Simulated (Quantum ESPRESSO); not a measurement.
# SiC (Moissanite 3C): phonons by level of theory

Aim: how far do the phonons of SiC (Moissanite 3C) hang on the functional and the potentials?

Main program and level: Quantum ESPRESSO 7.5; DFT LDA, scalar-relativistic, plane waves, PseudoDojo norm-conserving pseudopotentials.

The experiments to compare with:

“On melting of silicon carbide under pressure” (2012, arxiv:1210.3244) quotes from earlier work for SiC, 3C polytype (zincblende) (single crystals from silicon oxide and carbon black reaction at 2800 K, annealed in air): lattice constant a (a of cubic 3C-SiC starting crystals) 4.357 Å [Starting-material characterisation; no method, uncertainty or temperature given].

For SiC, 3C (beta, cubic zinc blende) (literature average; scatter up to 0.2), “Infrared properties of SiC particles” (1999, arxiv:astro-ph/9903031) quotes earlier work: ε∞ (high-frequency dielectric constant) 6.49 [average of published experimental values; polytype label garbled in the row, 3C inferred …].

“Optical properties of silicon carbide for astrophysical applications I. New laboratory infrared reflectance spectra and optical constants” (2008, arxiv:0803.1210) reports for SiC, 3C (zinc blende), by FTIR reflectance, classical dispersion analysis (high-purity CVD 3C-SiC wafer, 292 K): infrared mode (TO at Gamma) about 797.5 cm⁻¹ [TO position from reflectance band and dispersion fit; imperfect surface polish].

Most raw output is cut from this account.

### Step 1. The starting structure

The structure is cubic, space group F-43m (No. 216). Conventional cell: a = 4.358 Å, b = 4.358 Å, c = 4.358 Å, α = 90.00°, β = 90.00°, γ = 90.00°. Nearest to Si lie 4 C at 1.89 Å. C has 4 Si at 1.89 Å nearest. Farther neighbours are not listed.

As a file:

```cif
data_structure
_symmetry_space_group_name_H-M 'F-43m'
_symmetry_Int_Tables_number 216
_cell_length_a 4.3580
_cell_length_b 4.3580
_cell_length_c 4.3580
_cell_angle_alpha 90.000
_cell_angle_beta 90.000
_cell_angle_gamma 90.000
_cell_volume 82.77
loop_
_atom_site_label
_atom_site_type_symbol
_atom_site_symmetry_multiplicity
_atom_site_Wyckoff_symbol
_atom_site_fract_x
_atom_site_fract_y
_atom_site_fract_z
_atom_site_occupancy
Si1 Si 4 a 0.00000 0.00000 0.00000 1
C1 C 4 d 0.25000 0.25000 0.75000 1
```

### Step 2. A probe with smearing

A cheap run with smearing and empty bands tells whether the crystal has a gap, which decides between fixed occupations and smearing later on.

Contents of probe.in:

```
&control
   calculation = 'scf'
   prefix = 'x'
   outdir = './tmp'
   pseudo_dir = './pseudo'
   tprnfor = .true.
   tstress = .true.
   verbosity = 'high'
/
&system
   ibrav = 0
   nat = 2
   ntyp = 2
   ecutwfc = 82.0
   occupations = 'smearing'
   smearing = 'gaussian'
   degauss = 0.01
/
&electrons
   conv_thr = 1.0d-07
   mixing_beta = 0.7
   electron_maxstep = 100
/
ATOMIC_SPECIES
 Si     28.0850  Si.upf
 C      12.0110  C.upf
CELL_PARAMETERS angstrom
     0.000000000    2.179000000    2.179000000
     2.179000000    0.000000000    2.179000000
     2.179000000    2.179000000    0.000000000
ATOMIC_POSITIONS crystal
 Si     0.000000000   0.000000000   0.000000000
 C      0.250000000   0.250000000   0.250000000
K_POINTS automatic
 8 8 8 0 0 0
```

Launch:

```sh
> OMP_NUM_THREADS=1 mpirun -n 4 pw.x -nk 4 -in probe.in > probe.out
```

It took 2.9 s on 4 MPI ranks of Intel Xeon at 2.70GHz, shared host.

This step gave:

```
volume per atom   : 10.35 Å³
pressure          : -4.99 GPa
gap on the k-mesh : 1.327 eV
```

A gap of 1.3 eV opens on this mesh, so the crystal is taken as an insulator; the start stands at -5.0 GPa.

### Step 3. Relaxation

The relaxation runs at a cutoff a fifth above that of the response, since stress converges more slowly with the basis than frequencies do. Forces and stress are brought to rest with tight thresholds.

Contents of relax.in:

```
&control
   calculation = 'vc-relax'
   prefix = 'x'
   outdir = './tmp'
   pseudo_dir = './pseudo'
   tprnfor = .true.
   tstress = .true.
   forc_conv_thr = 2.0d-05
   etot_conv_thr = 1.0d-07
   nstep = 40
/
&system
   ibrav = 0
   nat = 2
   ntyp = 2
   ecutwfc = 98
   occupations = 'fixed'
   nbnd = 6
/
&electrons
   conv_thr = 1.0d-11
   mixing_beta = 0.7
   electron_maxstep = 100
/
&ions
/
&cell
   press_conv_thr = 0.2
/
ATOMIC_SPECIES
 Si     28.0850  Si.upf
 C      12.0110  C.upf
CELL_PARAMETERS angstrom
     0.000000000    2.179000000    2.179000000
     2.179000000    0.000000000    2.179000000
     2.179000000    2.179000000    0.000000000
ATOMIC_POSITIONS crystal
 Si     0.000000000   0.000000000   0.000000000
 C      0.250000000   0.250000000   0.250000000
K_POINTS automatic
 10 10 10 0 0 0
```

Launch:

```sh
> OMP_NUM_THREADS=1 mpirun -n 4 pw.x -nk 4 -in relax.in > relax.out
```

Run time: 35 s. Hardware: 4 MPI ranks; 2.3 min of CPU time.

The steps of the relaxation:

```tsv
step	energy less that of the first step (eV)	largest force (eV/Å)	pressure (GPa)	volume (Å³)
1	0.0000	0.0000	-4.89	20.69
2	-0.0070	0.0000	0.61	20.18
3	-0.0071	0.0000	-0.02	20.24
4	-0.0071	0.0000	0.00	20.23
5	-0.0071	0.0000	0.00	20.23
```

```tsv
conventional cell, symmetrised	before	after	change
a (Å)	4.358	4.326	-0.7 %
b (Å)	4.358	4.326	-0.7 %
c (Å)	4.358	4.326	-0.7 %
volume (Å³/atom)	10.35	10.12	-2.2 %
```

Final coordinates:

```
CELL_PARAMETERS angstrom
0.00000 2.16279 2.16279
2.16279 0.00000 2.16279
2.16279 2.16279 0.00000
ATOMIC_POSITIONS crystal
Si 0.00000 0.00000 0.00000
C 0.25000 0.25000 0.25000
```

The last row of the table of steps is pw.x's closing run on a basis chosen anew for the final cell, so its energy can jump.

This step gave:

```
volume per atom   : 10.12 Å³
pressure          : 0.004 GPa
gap on the k-mesh : 1.311 eV
```

The volume changes by -2.2 % from the cell with which this run began.

### Step 4. Ground state

Perturbation theory inherits every error of the wavefunctions, so the threshold is set near the limit of the arithmetic. With a gap, occupations are fixed, which also allows the response to an electric field.

Contents of scf.in:

```
&control
   calculation = 'scf'
   prefix = 'x'
   outdir = './tmp'
   pseudo_dir = './pseudo'
   tprnfor = .true.
   tstress = .true.
/
&system
   ibrav = 0
   nat = 2
   ntyp = 2
   ecutwfc = 82.0
   occupations = 'fixed'
   nbnd = 6
/
&electrons
   conv_thr = 1.0d-12
   mixing_beta = 0.7
   electron_maxstep = 100
/
ATOMIC_SPECIES
 Si     28.0850  Si.upf
 C      12.0110  C.upf
CELL_PARAMETERS angstrom
     0.000000000    2.162793319    2.162793319
     2.162793319    0.000000000    2.162793319
     2.162793319    2.162793319    0.000000000
ATOMIC_POSITIONS crystal
 Si     0.000000000   0.000000000   0.000000000
 C      0.250000000   0.250000000   0.250000000
K_POINTS automatic
 10 10 10 0 0 0
```

Launch:

```sh
> OMP_NUM_THREADS=1 mpirun -n 4 pw.x -nk 4 -in scf.in > scf.out
```

Run time: 11 s. Hardware: 4 MPI ranks; 43 s of CPU time.

This step gave:

| Quantity | Value |
| --- | --- |
| pressure | -0.06900 GPa |
| gap on the k-mesh | 1.310 eV |

The cell stands at -0.069 GPa, close enough for phonons.

### Step 5. Zone-centre response

At q = 0 one unit cell holds all displacements; symmetry groups them into irreducible representations that are solved one by one. The response to a field gives ε∞ and the Born charges, which polar modes need.

Contents of ph.in:

```
phonons
&inputph
   prefix = 'x'
   outdir = './tmp'
   fildyn = 'g.dyn'
   tr2_ph = 1.0d-18
   epsil = .true.
/
0.000000000000 0.000000000000 0.000000000000
```

Launch:

```sh
> OMP_NUM_THREADS=1 mpirun -n 4 ph.x -nk 4 -in ph.in > ph.out
```

Elapsed: 58 s, on 4 MPI ranks.

This step gave:

```yaml
miss_of_the_charge_sum_rule: 0.007370 e
largest_acoustic_frequency_at_the_zone_centre_before_the_sum_rule: 0.69 cm⁻¹
highest_optical_zone_centre_mode_no_lo_to_term: 798.1 cm⁻¹
lowest_optical_zone_centre_mode: 798.1 cm⁻¹
mean_high_frequency_dielectric_constant: 6.908
largest_born_charge_in_size_third_of_the_trace: 2.728 e
```

Born charge (rows field, columns displacement), before the sum rule (e), principal values of the symmetric part by kind of site:

```tsv
atom	atoms with these values	low	middle	high	mean
Si1	1	2.72	2.72	2.72	2.72
C2	1	-2.73	-2.73	-2.73	-2.73
```

In full for Si1:

```
2.72 0.00 0.00
0.00 2.72 0.00
0.00 0.00 2.72
```

High-frequency dielectric tensor:

```
6.91 0.00 0.00
0.00 6.91 0.00
0.00 0.00 6.91
```

The acoustic modes at Γ come out as far as 0.7 cm⁻¹ from zero, where they should vanish, a small numerical error; the Born charges miss their sum rule by 0.0074 e, which is good.

### Step 6. Modes with the sum rule

A rigid shift of the crystal must cost nothing, but grids and finite bases break this; the acoustic sum rule is imposed before the matrix is diagonalised again. With Born charges the intensities follow, and the static dielectric tensor.

Contents of dynmat.in:

```
&input
   fildyn = 'g.dyn'
   asr = 'simple'
   fileig = 'dynmat.eig'
   lperm = .true.
/
```

Launch:

```sh
> dynmat.x -in dynmat.in > dynmat.out
```

Wall time 0.73 s (1 thread).

Numbers from this step:

| Property | Result |
| --- | --- |
| mean static dielectric constant | 10.27 |

Unit eigenvectors of the mass-weighted matrix after the sum rule; no LO-TO term. The modes at Γ (shares of kinetic energy by element, %):

```tsv
mode	frequency (cm⁻¹)	symmetry	Si %	C %
1	0.0	acoustic	70	30
2	0.0	acoustic	70	30
3	0.0	acoustic	70	30
4	798.1	T2	30	70
5	798.1	T2	30	70
6	798.1	T2	30	70
```

Displacements in mode 6 (798.1 cm⁻¹), the largest set to 1:
```
Si1  0.00  0.00 -0.43
C2   0.00  0.00  1.00
```

Degenerate modes summed, no LO-TO term. Infrared lines, with heights relative to the strongest:

```tsv
position (cm⁻¹)	lines merged	label	IR intensity, relative
798	3	T2	100
```

Static dielectric tensor (ions relaxed, fixed cell):

```
10.27  0.00  0.00
 0.00 10.27  0.00
 0.00  0.00 10.27
```

The rule moves no optical mode by more than 0.1 cm⁻¹.

### Step 7. Modes along a direction of q (1 0 0)

A longitudinal polar mode sets up a macroscopic field that stiffens it; the term hangs on the direction from which q goes to zero.

Contents of dynmat.in:

```
&input
   fildyn = 'g.dyn'
   asr = 'simple'
   fileig = 'dynmat.eig'
   q(1) = 1.0
   q(2) = 0.0
   q(3) = 0.0
/
```

Launch:

```sh
> dynmat.x -in dynmat.in > dynmat.out
```

The job ended after 0.72 s (1 thread).

Read from the output:

| Quantity | Value |
| --- | --- |
| highest mode moved by the LO-TO term | 973.4 cm⁻¹ |

Zone-centre frequencies as printed; negative means imaginary. Modes:

```tsv
mode	frequency (cm⁻¹)
1	0
2	0
3	0
4	798.1
5	798.1
6	973.4
```

The field moves one mode, from 798 to 973 cm⁻¹; the others stay.

### Step 8. Relaxing the cell and atoms, PBE, PseudoDojo NC

Each level has its own equilibrium cell, and frequencies belong to that cell.

The potential files change with the level, under the same file names as before.

This step: DFT PBE, scalar-relativistic, plane waves, PseudoDojo norm-conserving pseudopotentials (Quantum ESPRESSO 7.5).

relax.in: that of step 3 with these lines changed.

```diff
@@ -33,5 +33,5 @@
 CELL_PARAMETERS angstrom
-     0.000000000    2.179000000    2.179000000
-     2.179000000    0.000000000    2.179000000
-     2.179000000    2.179000000    0.000000000
+     0.000000000    2.162793319    2.162793319
+     2.162793319    0.000000000    2.162793319
+     2.162793319    2.162793319    0.000000000
 ATOMIC_POSITIONS crystal
```

Launch:

```sh
> OMP_NUM_THREADS=1 mpirun -n 4 pw.x -nk 4 -in relax.in > relax.out
```

Run time: 26 s. Hardware: 4 MPI ranks.

The steps of the relaxation:

```tsv
step	energy less that of the first step (eV)	largest force (eV/Å)	pressure (GPa)	volume (Å³)
1	0.0000	0.0000	8.53	20.23
2	-0.0195	0.0000	-1.20	21.13
3	-0.0199	0.0000	-0.06	21.01
4	-0.0199	0.0000	0.00	21.01
5	-0.0199	0.0000	0.00	21.01
```

```tsv
conventional cell, symmetrised	before	after	change
a (Å)	4.326	4.380	+1.3 %
b (Å)	4.326	4.380	+1.3 %
c (Å)	4.326	4.380	+1.3 %
volume (Å³/atom)	10.12	10.50	+3.8 %
```

Final coordinates:

```cif
data_structure
_symmetry_space_group_name_H-M 'P 1'
_symmetry_Int_Tables_number 1
_cell_length_a 3.0971
_cell_length_b 3.0971
_cell_length_c 3.0971
_cell_angle_alpha 60.000
_cell_angle_beta 60.000
_cell_angle_gamma 60.000
_cell_volume 21.01
loop_
_atom_site_label
_atom_site_type_symbol
_atom_site_fract_x
_atom_site_fract_y
_atom_site_fract_z
_atom_site_occupancy
Si1 Si 0.00000 0.00000 0.00000 1
C2 C 0.25000 0.25000 0.25000 1
```

Read from the output:

```yaml
volume_per_atom: 10.50 Å³
pressure: 0 GPa
gap_on_the_k_mesh: 1.376 eV
```

The volume changes by +3.8 % from the cell with which this run began.

### Step 9. Self-consistent run for the response, PBE, PseudoDojo NC

scf.in: that of step 4 with these lines changed.

```diff
@@ -25,5 +25,5 @@
 CELL_PARAMETERS angstrom
-     0.000000000    2.162793319    2.162793319
-     2.162793319    0.000000000    2.162793319
-     2.162793319    2.162793319    0.000000000
+     0.000000000    2.189959334    2.189959334
+     2.189959334    0.000000000    2.189959334
+     2.189959334    2.189959334    0.000000000
 ATOMIC_POSITIONS crystal
```

Launch:

```sh
> OMP_NUM_THREADS=1 mpirun -n 4 pw.x -nk 4 -in scf.in > scf.out
```

Run time: 7.9 s. Hardware: 4 MPI ranks; 30 s of CPU time.

This step gave:

| Item | Value |
| --- | --- |
| pressure | -0.065 GPa |

### Step 10. Zone-centre response, PBE, PseudoDojo NC

It starts from a fresh copy of the ground state of step 9.

ph.in is that of step 5.

Launch:

```sh
> OMP_NUM_THREADS=1 mpirun -n 4 ph.x -nk 4 -in ph.in > ph.out
```

Wall time 56 s (4 MPI ranks).

This step gave:

```yaml
miss_of_the_charge_sum_rule: 0.006910 e
largest_acoustic_frequency_at_the_zone_centre_before_the_sum_rule: 0.24 cm⁻¹
highest_optical_zone_centre_mode_no_lo_to_term: 777.0 cm⁻¹
lowest_optical_zone_centre_mode: 777.0 cm⁻¹
mean_high_frequency_dielectric_constant: 6.992
largest_born_charge_in_size_third_of_the_trace: 2.694 e
```

Born charge (rows field, columns displacement), before the sum rule (e), principal values of the symmetric part by kind of site:

```tsv
atom	atoms with these values	low	middle	high	mean
Si1	1	2.69	2.69	2.69	2.69
C2	1	-2.69	-2.69	-2.69	-2.69
```

In full for Si1:

```
2.69 0.00 0.00
0.00 2.69 0.00
0.00 0.00 2.69
```

The acoustic modes at Γ come out as far as 0.2 cm⁻¹ from zero, where they should vanish, a small numerical error; the Born charges miss their sum rule by 0.0069 e, which is good.

### Step 11. Modes with the sum rule, PBE, PseudoDojo NC

Contents of dynmat.in:

```
&input
   fildyn = 'g.dyn'
   asr = 'simple'
   fileig = 'dynmat.eig'
   lperm = .true.
/
```

Launch:

```sh
> dynmat.x -in dynmat.in > dynmat.out
```

Elapsed: 0.69 s, on 1 thread.

Numbers from this step:

* mean static dielectric constant: 10.33

Unit eigenvectors of the mass-weighted matrix after the sum rule; no LO-TO term. The modes at Γ (shares of kinetic energy by element, %):

```tsv
mode	frequency (cm⁻¹)	symmetry	Si %	C %
1	0.0	acoustic	70	30
2	0.0	acoustic	70	30
3	0.0	acoustic	70	30
4	777.0	T2	30	70
5	777.0	T2	30	70
6	777.0	T2	30	70
```

With PBE and PseudoDojo NC the highest optical mode lies at 777 cm⁻¹, -2.6 % from the first level, in a cell 3.8 % larger.

### Step 12. A frozen mode, PBE, PseudoDojo NC

The atoms are moved along one mode, by 0.015 Å at most in any Cartesian component, and the restoring forces give its frequency without the response code: a check of the response kernel of this functional.

Contents of frozen.in:

```
&control
   calculation = 'scf'
   prefix = 'x'
   outdir = './tmp'
   pseudo_dir = './pseudo'
   tprnfor = .true.
/
&system
   ibrav = 0
   nat = 2
   ntyp = 2
   ecutwfc = 82.0
   occupations = 'fixed'
   nbnd = 6
/
&electrons
   conv_thr = 1.0d-11
   mixing_beta = 0.7
   electron_maxstep = 100
/
ATOMIC_SPECIES
 Si     28.0850  Si.upf
 C      12.0110  C.upf
CELL_PARAMETERS angstrom
     0.000000000    2.189959334    2.189959334
     2.189959334    0.000000000    2.189959334
     2.189959334    2.189959334    0.000000000
ATOMIC_POSITIONS crystal
 Si    -0.001464635   0.001464635  -0.001464635
 C      0.253424721   0.246575279   0.253424721
K_POINTS automatic
 10 10 10 0 0 0
```

Launch:

```sh
> OMP_NUM_THREADS=1 mpirun -n 4 pw.x -nk 4 -in frozen.in > frozen.out
```

Wall time 13 s (4 MPI ranks).

Read from the output:

```yaml
gap_on_the_k_mesh: 1.275 eV
frequency_from_the_forces: 776.8 cm⁻¹
frequency_from_linear_response: 777 cm⁻¹
```

The forces give 776.8 cm⁻¹ against 777.0 cm⁻¹ from linear response after the sum rule.

### Step 13. The LO-TO splitting (0 0 1)

Contents of dynmat.in:

```
&input
   fildyn = 'g.dyn'
   asr = 'simple'
   fileig = 'dynmat.eig'
   q(1) = 0.0
   q(2) = 0.0
   q(3) = 1.0
/
```

Launch:

```sh
> dynmat.x -in dynmat.in > dynmat.out
```

The job ended after 0.68 s (1 thread).

This step gave:

```
highest mode moved by the LO-TO term : 944.5 cm⁻¹
```

Zone-centre frequencies as printed; negative means imaginary. Modes:

```tsv
mode	frequency (cm⁻¹)
1	0
2	0
3	0
4	777
5	777
6	944.5
```

The field moves one mode, from 777 to 944 cm⁻¹; the others stay.

### Step 14. Relaxing the cell and atoms, PBEsol, PseudoDojo NC

The potential files change with the level, under the same file names as before.

This step: DFT PBEsol, scalar-relativistic, plane waves, PseudoDojo norm-conserving pseudopotentials (Quantum ESPRESSO 7.5).

relax.in is that of step 8.

Launch:

```sh
> OMP_NUM_THREADS=1 mpirun -n 4 pw.x -nk 4 -in relax.in > relax.out
```

Elapsed: 28 s, on 4 MPI ranks; 1.9 min of CPU time.

The steps of the relaxation:

```tsv
step	energy less that of the first step (eV)	largest force (eV/Å)	pressure (GPa)	volume (Å³)
1	0.0000	0.0000	5.06	20.23
2	-0.0068	0.0000	-0.81	20.76
3	-0.0070	0.0000	-0.03	20.69
4	-0.0070	0.0000	0.00	20.68
5	-0.0070	0.0000	0.00	20.68
```

```tsv
conventional cell, symmetrised	before	after	change
a (Å)	4.326	4.357	+0.7 %
b (Å)	4.326	4.357	+0.7 %
c (Å)	4.326	4.357	+0.7 %
volume (Å³/atom)	10.12	10.34	+2.2 %
```

Final coordinates:

```
Si C
1.0
     0.00000    2.17870    2.17870
     2.17870    0.00000    2.17870
     2.17870    2.17870    0.00000
Si C
1 1
Direct
  0.00000 0.00000 0.00000
  0.25000 0.25000 0.25000
```

Read from the output:

```yaml
volume_per_atom: 10.34 Å³
pressure: 0.002 GPa
gap_on_the_k_mesh: 1.240 eV
```

The volume changes by +2.2 % from the cell with which this run began.

### Step 15. Self-consistent run for the response, PBEsol, PseudoDojo NC

scf.in: that of step 9 with these lines changed.

```diff
@@ -25,5 +25,5 @@
 CELL_PARAMETERS angstrom
-     0.000000000    2.189959334    2.189959334
-     2.189959334    0.000000000    2.189959334
-     2.189959334    2.189959334    0.000000000
+     0.000000000    2.178703939    2.178703939
+     2.178703939    0.000000000    2.178703939
+     2.178703939    2.178703939    0.000000000
 ATOMIC_POSITIONS crystal
```

Launch:

```sh
> OMP_NUM_THREADS=1 mpirun -n 4 pw.x -nk 4 -in scf.in > scf.out
```

Run time: 8.1 s. Hardware: 4 MPI ranks; 31 s of CPU time.

This step gave:

* pressure: -0.065 GPa

[end of part 1 of 2]

[Host names and launcher messages were left out of these logs when they were recorded.]

[Logs are printed without paths, hosts, clocks, repeated set-up lines and the standing remarks that a program may print on its own settings, such as how far it seeks lower states.]

[Hosts, paths, dates, database ids (printed as entryN), source tags and the programs' standing remarks are cut or masked in the printed files.]
